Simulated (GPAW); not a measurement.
# A GW chain in GPAW: SrGaSiH (P3m1)

How does a plane-wave GW calculation on SrGaSiH (P3m1) run from the first input to the gap?

Method: LDA and many-body steps on it, plane waves, in GPAW 26.7.0.

### 1. The structure

It takes space group P3m1 (No. 156, trigonal). Conventional cell: a = 4.188 Å, b = 4.188 Å, c = 5.003 Å, α = 90.00°, β = 90.00°, γ = 120.00°. Nearest to Sr lie 3 H at 2.47 Å and 3 Si at 3.28 Å and 3 Ga at 3.31 Å. Ga has 1 H at 1.77 Å and 3 Si at 2.47 Å nearest. Nearest to Si lie 3 Ga at 2.47 Å and 3 Sr at 3.28 Å and 3 H at 3.33 Å. Nearest to H lie 1 Ga at 1.77 Å and 3 Sr at 2.47 Å. Farther neighbours are not listed.

The cell and positions come from the Crystallography Open Database and are kept as given unless a step says otherwise.

### 2. Ground state

This step: GPAW 26.7.0; DFT, LDA, plane waves, PAW.

The ground-state density comes first.

run.py

```python
import json
import numpy as np
from gpaw.mpi import world
from ase import Atoms
from gpaw import GPAW, PW, FermiDirac

atoms = Atoms(['Sr', 'Ga', 'Si', 'H'],
    cell=[[4.1881000000, 0.0000000000, 0.0000000000],
      [-2.0940500000, 3.6270009936, 0.0000000000],
      [0.0000000000, 0.0000000000, 5.0025000000]],
    scaled_positions=[[0.0000000000, 0.0000000000, 0.0000000000],
      [0.6666666667, 0.3333333333, 0.5494000000],
      [0.3333333333, 0.6666666667, 0.4444000000],
      [0.6666666667, 0.3333333333, 0.9031000000]],
    pbc=(True, True, True))
calc = GPAW(mode=PW(600),
    xc='LDA',
    kpts={'size': (6, 6, 6), 'gamma': True},
    occupations=FermiDirac(0.001),
    nbands=-8,
    convergence={'density': 1e-6, 'bands': -3},
    maxiter=100,
    txt='gs.txt')
atoms.calc = calc
res = {'energy': atoms.get_potential_energy()}
kpts = calc.get_ibz_k_points()
res['kpts'] = kpts
res['eigenvalues'] = [calc.get_eigenvalues(kpt=k) for k in range(len(kpts))]
res['n_electrons'] = calc.get_number_of_electrons()
calc.write('gs.gpw')

if world.rank == 0:
    with open('result.json', 'w') as f:
        json.dump(res, f, default=lambda x: x.tolist())
```

On the command line:

```bash
$ mpirun -n 4 gpaw python run.py
```

Numbers of over 12 decimals in the logs are rounded to 6 here.

The log of the run:

```text
__  _  _
 | _ |_)|_||  |
 |__||  | ||/\| - 26.7.0

Input parameters:
  mode=PW(ecut=600.0),
  convergence={'density': 1e-06, 'bands': -3},
  kpts=MonkhorstPack(size=(6, 6, 6), gamma=True),
  maxiter=100,
  nbands=-8,
  occupations=Occupations(name='fermi-dirac', width=0.001, fixmagmom=False),
  xc=XC(name='LDA')
  [... matrices ...]
Diagonalizing LCAO Hamiltonian
Converting LCAO to pw mode

             H

         Si  Ga

       Sr

Atoms  # Å, Bohr magnetons
|   | symbol |         x |        y |        z |    initial magnetic moments |
| 0 |     Sr |  0.000000 | 0.000000 | 0.000000 | ( 0.0000,  0.0000,  0.0000) |
| 1 |     Ga |  2.094050 | 1.209000 | 2.748374 | ( 0.0000,  0.0000,  0.0000) |
| 2 |     Si | -0.000000 | 2.418001 | 2.223111 | ( 0.0000,  0.0000,  0.0000) |
| 3 |      H |  2.094050 | 1.209000 | 4.517758 | ( 0.0000,  0.0000,  0.0000) |

Unit cell  # Å
| periodic |         x |        y |        z |  lengths |     angles |
|      yes |  4.188100 | 0.000000 | 0.000000 | 4.188100 |  90.000000 |
|      yes | -2.094050 | 3.627001 | 0.000000 | 4.188100 |  90.000000 |
|      yes |  0.000000 | 0.000000 | 5.002500 | 5.002500 | 120.000000 |

Number of symmetries: 6
Symmetry operations  # r_c * U_cc + t_c -> r_c
|   | kind |            matrix            |
| 0 |  σ   |  1, 1, 0,  0,-1, 0,  0, 0, 1 |
| 1 |  E   |  1, 0, 0,  0, 1, 0,  0, 0, 1 |
| 2 |  C3  |  0, 1, 0, -1,-1, 0,  0, 0, 1 |
| 3 |  σ   |  0,-1, 0, -1, 0, 0,  0, 0, 1 |
| 4 |  σ   | -1, 0, 0,  1, 1, 0,  0, 0, 1 |
| 5 |  C3  | -1,-1, 0,  1, 0, 0,  0, 0, 1 |

BZ-sampling:
  Number of BZ points: 216
  Number of IBZ points: 34

  Monkhorst-Pack size: [6, 6, 6]
  Monkhorst-Pack shift: [0.083333, 0.083333, 0.083333]

K-points  # in reciprocal-cell coordinates
|     |                                coordinates |     weight |
|   0 | (  0.00000000,   0.00000000,   0.00000000) | 0.00462963 |
|   1 | (  0.00000000,   0.00000000,   0.16666667) | 0.00925926 |
|   2 | (  0.00000000,   0.00000000,   0.33333333) | 0.00925926 |
|   3 | (  0.00000000,   0.00000000,   0.50000000) | 0.00462963 |
|   4 | (  0.16666667,   0.00000000,  -0.33333333) | 0.02777778 |
|   5 | (  0.16666667,   0.00000000,  -0.16666667) | 0.02777778 |
|   6 | (  0.16666667,   0.00000000,   0.00000000) | 0.02777778 |
|   7 | (  0.16666667,   0.00000000,   0.16666667) | 0.02777778 |
|   8 | (  0.16666667,   0.00000000,   0.33333333) | 0.02777778 |
|   9 | (  0.16666667,   0.00000000,   0.50000000) | 0.02777778 |
| ... |                                            |            |
|  33 | (  0.50000000,   0.50000000,   0.50000000) | 0.01388889 |

Plane wave coefficients: 2564
Cutoff: 600.0 eV

Spin-components: 1 (collinear spins)
Bands:           17
Projectors:      18
Spin-degeneracy: 2
Datatype:        complex128

  Storage: CPU
  Wave functions: 23_314_208 bytes (5_828_552 per core)
  Projectors: 42_514_144 bytes (10_628_536 per core)
  [... matrices ...]
Parallelization:
  kpt:    4
  domain: 1
  band:   1

Density:
  Valence electrons: 18.0
  Components: 1
  Grid points: [24 24 30]
  Charge: 0.0  # |e|

Potential:
  Grid points: [24 24 30]

species:
  Sr:
    name:    Strontium
    Z:       38.0
    valence: 10
    core:    28
    charge:  0.0  # [|e|]
    compensation charges:
      type: gauss
      rc: 0.40  # [Å]
      lmax: 2
    cutoffs:
      filter: 2.39  # [Å]
      core: 1.85  # [Å]
    projectors
    | kind |    occ | energy [eV] | rcut [Å] |
    |   4s |  2.000 |     -40.901 |    1.291 |
    |   5s |  2.000 |      -3.641 |    1.291 |
    |   4p |  6.000 |     -22.864 |    1.291 |
    |    p |        |       4.348 |    1.291 |
    |    d |        |       0.000 |    1.254 |

    Using partial waves for Sr as LCAO basis

  Ga:
    name:    Gallium
    Z:       31.0
    valence: 3
    core:    28
    charge:  0.0  # [|e|]
    compensation charges:
      type: gauss
      rc: 0.37  # [Å]
      lmax: 2
    cutoffs:
      filter: 2.06  # [Å]
      core: 4.17  # [Å]
    projectors
    | kind |    occ | energy [eV] | rcut [Å] |
    |   4s |  2.000 |      -9.167 |    1.164 |
    |   4p |  1.000 |      -2.734 |    1.164 |
    |    s |        |      18.045 |    1.164 |
    |    p |        |      24.478 |    1.164 |
    |    d |        |       0.000 |    1.164 |

    Using partial waves for Ga as LCAO basis

  Si:
    name:    Silicon
    Z:       14.0
    valence: 4
    core:    10
    charge:  0.0  # [|e|]
    compensation charges:
      type: gauss
      rc: 0.33  # [Å]
      lmax: 2
    cutoffs:
      filter: 1.86  # [Å]
      core: 2.06  # [Å]
    projectors
    | kind |    occ | energy [eV] | rcut [Å] |
    |   3s |  2.000 |     -10.878 |    1.058 |
    |   3p |  2.000 |      -4.162 |    1.058 |
    |    s |        |      16.334 |    1.058 |
    |    p |        |      23.049 |    1.058 |
    |    d |        |       0.000 |    1.058 |

    Using partial waves for Si as LCAO basis

  H:
    name:    Hydrogen
    Z:       1.0
    valence: 1
    core:    0
    charge:  0.0  # [|e|]
    compensation charges:
      type: gauss
      rc: 0.15  # [Å]
      lmax: 2
    cutoffs:
      filter: 0.85  # [Å]
      core: 0.53  # [Å]
    projectors
    | kind |    occ | energy [eV] | rcut [Å] |
    |   1s |  1.000 |      -6.353 |    0.476 |
    |    s |        |      20.858 |    0.476 |
    |    p |        |       0.000 |    0.476 |

    Using partial waves for H as LCAO basis

Reference energy: -147075.633308  # eV

eigensolver:
  PPCG
  Converge bands: -3
  niter=2

density mixing:
  MSR1-Mixer
  Pratt-step length: 0.05
  Maximum mixing coefficient: 0.75
  Old densities: 10
  SVD Regularization: 0.005
  Good broyden scale: 1.0
  Trust region scale: 1.0
  Backstep threshold: 4.0
  History deletion threshold: 6.0
  Fourier metric: weight=20.0, sigma=0.015

occupation numbers:
  Fermi-Dirac:
    width: 0.0010  # eV

poisson solver:
  ecut: 4800.0  # eV

xc functional:
  name: None

Initialization done in: 1.092 s

convergence criteria:
- Maximum integral of absolute [dens]ity change: 1e-06 electrons / valence electron
- Maximum [total energy] change in last 3 cyles: 0.0005 eV / valence electron
- Maximum integral of absolute [eigenst]ate change: 4e-08 eV^2 / valence electron
maximum number of iterations: 100

SCF iterations
|iter     |     time |      energy | eigst |  dens |
|iter:   1|  |  -17.244330 | +1.09 |       |
|iter:   2|  |  -17.187118 | +0.13 | -1.00 |
|iter:   3|  |  -16.822292 | -0.53 | -1.04 |
|iter:   4|  |  -16.793898 | -1.23 | -1.56 |
|iter:   5|  |  -16.793373 | -1.67 | -2.09 |
|iter:   6|  |  -16.793352c| -3.00 | -2.42 |
|iter:   7|  |  -16.793353c| -3.23 | -3.27 |
|iter:   8|  |  -16.793353c| -2.84 | -3.83 |
|iter:   9|  |  -16.793353c| -3.38 | -4.40 |
|iter:  10|  |  -16.793353c| -4.59 | -5.06 |
|iter:  11|  |  -16.793353c| -5.37 | -5.84 |
|iter:  12|  |  -16.793353c| -5.97 | -6.37c|
|iter:  13|  |  -16.793353c| -6.95 | -6.99c|
|iter:  14|  |  -16.793353c| -7.74c| -7.54c|

Converged in 14 steps
SCF loop duration: 7.747 s (0.553 s/step)
Energy contributions relative to reference atoms: (reference = -147075.633308)
  [... matrices ...]
Energy contributions:
  Kinetic:          23.618161
  Coulomb:         -18.697998
  Zero:             -0.240770
  External:          0.000000
  Xc:              -21.472746
  Entropy:          -0.000000
  Spinorbit:         0.000000
  ----------------------------
  Free energy:     -16.793353
  Extrapolated:    -16.793353

dipole moment: (-8.095187, -14.260693, -18.894493)  # |e|*Ang

Fermi level: 5.729
Eigenvalues  # (at kpt = [0.000, 0.000, 0.000])
| band index |      eig [eV] | occ [0-2] |
|          0 |       -29.742 |     2.000 |
|          1 |       -11.916 |     2.000 |
|          2 |       -11.721 |     2.000 |
|          3 |       -11.721 |     2.000 |
|          4 |        -4.672 |     2.000 |
|          5 |         0.895 |     2.000 |
|          6 |         3.635 |     2.000 |
|          7 |         4.769 |     2.000 |
|          8 |         4.769 |     2.000 |
|          9 |         6.269 |     0.000 |
|         10 |         8.571 |     0.000 |
|         11 |         8.571 |     0.000 |
|         12 |         9.619 |     0.000 |
|         13 |         9.619 |     0.000 |
|         14 |         9.649 |     0.000 |
|         15 |         9.855 |     0.000 |
|         16 |         9.855 |     0.000 |

Gap: 0.349 eV
Transition (v -> c):
  (s=0, k=3, n=8, [0.00, 0.00, 0.50]) -> (s=0, k=30, n=9, [0.50, 0.50, 0.00])
Direct/indirect transitions are different
Direct gap: 0.956 eV
Transition at: (s=0, k=3, n=8, [0.00, 0.00, 0.50])
# Writing to gs.gpw (mode='')
  [... matrices ...]
```

It took 11 s on 4 MPI ranks of Arm Neoverse V1, shared host; peak memory 0.7 GiB.

Numbers from this step:

* total energy: -16.79 eV
* gap: 0.3488 eV
* k of the valence top: 0, 0, 0.5
* k of the conduction bottom: 0.5, 0.5, 0
* least direct gap: 0.9562 eV

The gap is indirect, with the least direct gap 0.61 eV higher.

### 3. Empty states on the mesh, 3×3×2 mesh, 100 bands

The sums over transitions need many empty states on a uniform mesh; this step solves for them.

run.py

```python
import json
import numpy as np
from gpaw.mpi import world
from gpaw import GPAW

calc = GPAW('gs.gpw').fixed_density(kpts={'size': (3, 3, 2), 'gamma': True},
    nbands=116,
    convergence={'bands': 100},
    txt='nscf.txt')
calc.write('full.gpw', mode='all')
res = {}
kpts = calc.get_ibz_k_points()
res['kpts'] = kpts
res['eigenvalues'] = [calc.get_eigenvalues(kpt=k) for k in range(len(kpts))]
res['n_electrons'] = calc.get_number_of_electrons()

if world.rank == 0:
    with open('result.json', 'w') as f:
        json.dump(res, f, default=lambda x: x.tolist())
```

On the command line:

```bash
$ mpirun -n 4 gpaw python run.py
```

The log of the run:

```text
Diagonalizing LCAO Hamiltonian
Converting LCAO to pw mode
convergence criteria:
- Maximum integral of absolute [eigenst]ate change: 4e-08 eV^2 / valence electron
maximum number of iterations: 100

SCF iterations
|iter     |     time |      energy | eigst |  dens |
|iter:   1|  |             | +4.33 |       |
|iter:   2|  |             | +3.07 |       |
|iter:   3|  |             | +1.95 |       |
[...]
|iter:  12|  |             | -6.35 |       |
|iter:  13|  |             | -6.94 |       |
|iter:  14|  |             | -7.42c|       |
SCF steps: 14
  __  _  _
 | _ |_)|_||  |
 |__||  | ||/\| - 26.7.0

Input parameters:
  mode=PW(ecut=600.0),
  convergence={'bands': 100},
  gpts=array([24, 24, 30]),
  kpts=MonkhorstPack(size=(3, 3, 2), gamma=True),
  maxiter=100,
  nbands=116,
  occupations=Occupations(name='fermi-dirac', width=0.001, fixmagmom=False),
  parallel={},
  xc=XC(name='LDA')
# Writing to full.gpw (mode='all')
  [... matrices ...]

timing:  # [seconds]
  Total: 0.050  # ━━━━━━━━━━━━━━━━━━━━━━━━━━━━━━━━━━━━━━━━━━━━━━━━━━━━━━━━━━━
```

Wall time 16 s (4 MPI ranks); peak memory 0.71 GiB.

This step gave:

| Property | Result |
| --- | --- |
| gap | 0.6911 eV |
| k of the valence top | 0, 0, 0.5 |
| k of the conduction bottom | 0.3333, 0.3333, 0 |
| least direct gap | 0.9562 eV |
| k points computed | 6 |
| lowest point of the top converged band, above the valence top | 54.7723 eV |

On this mesh the gap is 0.691 eV. The earlier step found 0.349 eV, so this mesh misses an edge.

### 4. Screening and self-energy, 3×3×2 mesh, 90 bands, screening to 65 eV

G0W0 replaces the xc potential by the self-energy, built once from these orbitals. Only a window of levels is corrected, while the sums run over the empty bands that the input names.

This step: G0W0 on LDA, plane waves, PAW.

run.py

```python
import json
import numpy as np
from gpaw.mpi import world
from gpaw.response.g0w0 import G0W0

gw = G0W0('full.gpw',
    filename='gw',
    kpts=[0, 1, 4],
    bands=(7, 11),
    ecut=65,
    nbands=90,
    integrate_gamma='WS',
    ppa=True)
gw.calculate()
res = {mode: {k: v for k, v in r.items() if k != 'sigma_eskwn'}
       for mode, r in gw.all_results.items()}

if world.rank == 0:
    with open('result.json', 'w') as f:
        json.dump(res, f, default=lambda x: x.tolist())
```

On the command line:

```bash
$ mpirun -n 4 gpaw python run.py
```

The log of the run:

```text
Using integrator: PointIntegrator
FrequencyGridDescriptor(from 0.000+0.000j to 0.000+27.211j eV, 2 points)
Nonperiodic BCs:  [False False False]
Using integrator: PointIntegrator
FrequencyGridDescriptor(from 0.000+0.000j to 0.000+27.211j eV, 2 points)
Nonperiodic BCs:  [False False False]
  ___  _ _ _
 |   || | | |
 | | || | | |
 |__ ||_____|
 |___|

BZ k-points: Symmetries present (total): 6

  [... matrices ...]
18 k-points: 3 x 3 x 2 Monkhorst-Pack grid + [0.000000,0.000000,1/4]
6 k-points in the irreducible part of the Brillouin zone
       k-points in crystal coordinates                weights
   0:     0.00000000    0.00000000    0.00000000          1/18
   1:     0.00000000    0.00000000    0.50000000          1/18
   2:     0.33333333    0.00000000    0.00000000          6/18
   3:     0.33333333    0.00000000    0.50000000          6/18
   4:     0.33333333    0.33333333    0.00000000          2/18
   5:     0.33333333    0.33333333    0.50000000          2/18

Distributing spins, k-points and bands (1 x 3 x 4) over 4 processes
Number of blocks: 1

Quasi particle states:
k-points (IBZ indices): [0, 1, 4]
Band range: (7, 11)
  [... matrices ...]
Computational parameters:
Plane wave cut-off: 65 eV
Number of bands: 90
Coulomb cutoff: None
Broadening: 0.1 eV

fxc modes: GW
Kernel: RPA
Using Godby-Needs plasmon-pole approximation:
  Fitting energy: i*E0, E0 = 1.000 Hartree
Summing all q:

Calculating screened Coulomb potential
No Coulomb truncation
FrequencyGridDescriptor(from 0.000+0.000j to 0.000+27.211j eV, 2 points)
Removing empty qpoint cache files...

Calculating chi0 body with:
    Ground state adapter containing:
    Number of spins: 1
    Number of kpoints: 18
    Number of irreducible kpoints: 6
    Number of completely occupied states: 9
    Number of partially occupied states: 9
    Occupied states memory: 2.373046875 M / cpu

    Linear response parametrization:
    q_c: [0.0, 0.0, 0.0]
    Number of frequency points: 2
    Planewave cutoff: 65.0
    Number of bands: 90
    Number of planewaves: 85
    Broadening (eta): 1e-06
    comm.size: 4
    kncomm.size: 4
    blockcomm.size: 1

    Memory estimate of potentially large arrays:
        chi0_wGG: 0.220490 M / cpu
Integrating chi0 body.

Symmetries of q_c:
    Direct symmetries (Uq -> q): 6
    Indirect symmetries (TUq -> q): 6
In total 12 allowed symmetries.

  [... matrices ...]
6 groups of equivalent kpoints. 66.666667% reduction.

Integral kind: response function
Integrating chi0 head and wings.

Symmetries of q_c:
    Direct symmetries (Uq -> q): 6
    Indirect symmetries (TUq -> q): 6
In total 12 allowed symmetries.

  [... matrices ...]
6 groups of equivalent kpoints. 66.666667% reduction.

Integral kind: response function wings

Calculating chi0 body with:
    Ground state adapter containing:
    Number of spins: 1
    Number of kpoints: 18
    Number of irreducible kpoints: 6
    Number of completely occupied states: 9
    Number of partially occupied states: 9
    Occupied states memory: 2.373046875 M / cpu

[... the further q-points ...]

Results:
f:      Occupation numbers
eps:     KS-eigenvalues [eV]
vxc:     KS vxc [eV]
exx:     Exact exchange [eV]
sigma:   Self-energies [eV]
dsigma:  Self-energy derivatives
Z:       Renormalization factors
qp:      QP-energies [eV]

k-point 0 (0): (0.000, 0.000, 0.000)                GW
band       f     eps     vxc     exx   sigma  dsigma       Z      qp
                                                                   GW
   7   1.000   4.769 -12.538 -13.732   1.173  -0.286   0.778   4.753
   8   1.000   4.769 -12.538 -13.732   1.173  -0.286   0.778   4.753
   9   0.000   6.269 -12.735  -8.346  -3.598  -0.283   0.779   6.886
  10   0.000   8.571 -11.745  -7.003  -4.161  -0.288   0.776   9.022

k-point 1 (1): (0.000, 0.000, 0.500)                GW
band       f     eps     vxc     exx   sigma  dsigma       Z      qp
                                                                   GW
   7   1.000   5.212 -13.005 -14.238   1.175  -0.286   0.778   5.167
   8   1.000   5.463 -11.711 -12.728   0.848  -0.291   0.774   5.332
   9   0.000   6.419 -14.348  -9.557  -3.728  -0.284   0.779   7.246
  10   0.000   7.160 -11.686  -7.079  -3.812  -0.268   0.788   7.787

k-point 2 (4): (0.333, 0.333, 0.000)                GW
band       f     eps     vxc     exx   sigma  dsigma       Z      qp
                                                                   GW
   7   1.000   2.476 -12.360 -14.924   2.303  -0.305   0.766   2.276
   8   1.000   4.579 -11.366 -12.358   0.928  -0.298   0.771   4.530
   9   0.000   6.154 -11.035  -7.156  -3.347  -0.263   0.792   6.575
  10   0.000   7.926 -10.500  -5.759  -4.159  -0.266   0.790   8.385
```

Wall time 13 s (4 MPI ranks); peak memory 1.3 GiB.

This step gave:

```
G0W0 gap on the points computed              : 1.243 eV
least direct G0W0 gap on the computed points : 1.915 eV
Z at the valence top                         : 0.7743
Z at the conduction bottom                   : 0.7917
starting gap on the mesh                     : 0.6911 eV
k of the valence top                         : 0, 0, 0.5
k of the conduction bottom                   : 0.3333, 0.3333, 0
```

The gap on the mesh goes from 0.69 eV to 1.24 eV, a correction of +0.55 eV. The start differs from the 0.35 eV found before because the two sample other k points.

Limits: finite bands, cutoff and mesh; no spin-orbit coupling; coarse k mesh. v1 is the top filled band, c1 the lowest empty one. Levels before and after the correction, in eV, zero at the valence-band top of each column:

|  | conduction bottom | valence top |
| --- | --- | --- |
| Kohn-Sham | 0.69 | 0.00 |
| G0W0 | 1.24 | 0.00 |

|  | level | energy (eV) |
| --- | --- | --- |
| Kohn-Sham | (0 0 0.5) v2 | -0.250 |
| Kohn-Sham | (0 0 0.5) v1 | 0.000 |
| Kohn-Sham | (0 0 0.5) c1 | 0.956 |
| Kohn-Sham | (0 0 0.5) c2 | 1.697 |
| Kohn-Sham | (0.333 0.333 0) v2 | -2.987 |
| Kohn-Sham | (0.333 0.333 0) v1 | -0.884 |
| Kohn-Sham | (0.333 0.333 0) c1 | 0.691 |
| Kohn-Sham | (0.333 0.333 0) c2 | 2.463 |
| G0W0 | (0 0 0.5) v2 | -0.165 |
| G0W0 | (0 0 0.5) v1 | 0.000 |
| G0W0 | (0 0 0.5) c1 | 1.915 |
| G0W0 | (0 0 0.5) c2 | 2.455 |
| G0W0 | (0.333 0.333 0) v2 | -3.056 |
| G0W0 | (0.333 0.333 0) v1 | -0.802 |
| G0W0 | (0.333 0.333 0) c1 | 1.243 |
| G0W0 | (0.333 0.333 0) c2 | 3.054 |

### 5. Where the time went

Times are wall times on 4 MPI ranks of Arm Neoverse V1, shared host, good to a factor of about two.

| step | time | share | memory (GiB) |
| --- | --- | --- | --- |
| ground state | 11 s | 27 % | 0.7 |
| empty states on the mesh | 16 s | 40 % | 0.71 |
| screening and self-energy | 13 s | 33 % | 1.3 |

### 6. Results

- LDA gap: 0.35 eV, indirect
- G0W0 gap on the mesh: 1.24 eV
- G0W0 gap over the zone (rigid shift): 0.90 eV
- GW settings: 3×3×2 mesh, 90 bands, screening to 65 eV, Godby-Needs plasmon pole
- known limits: not at the basis limit; no spin-orbit coupling; coarse k mesh

In words: G0W0 moves the gap on the mesh from 0.69 eV to 1.24 eV (+0.55 eV), with Z of 0.77 and 0.79 at the edges. The mesh misses the band edges by 0.34 eV in all; a rigid shift gives 0.90 eV for the zone. Only 3 of the mesh's irreducible points were corrected, so a valley elsewhere could overtake. Bands and cutoff are finite, so the gap is not at the basis limit. The miss can reach some tenths of an eV and take either sign; the mesh is an error of its own. These stock PAW sets were not made for GW; the filled d or f shell of Ga lies in the frozen core, which bears on start and correction. In the G0W0 run levels were corrected at 3 k points alone, so a gap called «on the mesh» is the least over those, and an edge elsewhere would be missed. A denser mesh or path gives a starting gap of 0.35 eV: the GW mesh misses a band edge, so its gaps are not the fundamental one. The 3×3×2 mesh is coarse for this cell, which bears on the long-range parts of exchange and screening. The many-body steps are scalar-relativistic: spin-orbit coupling is not in them.

[Paths, hosts, dates, memory and timing lines, banners, echoed tables and standing remarks are left out of the program output.]

[Logs are printed without paths, hosts, clocks, repeated set-up lines and the standing remarks that a program may print on its own settings, such as how far it seeks lower states.]

[Runs of the session that timed out or met a known fault of the program may be left out.]

[Hosts, paths, dates, database ids (printed as entryN), source tags and the programs' standing remarks are cut or masked in the printed files.]
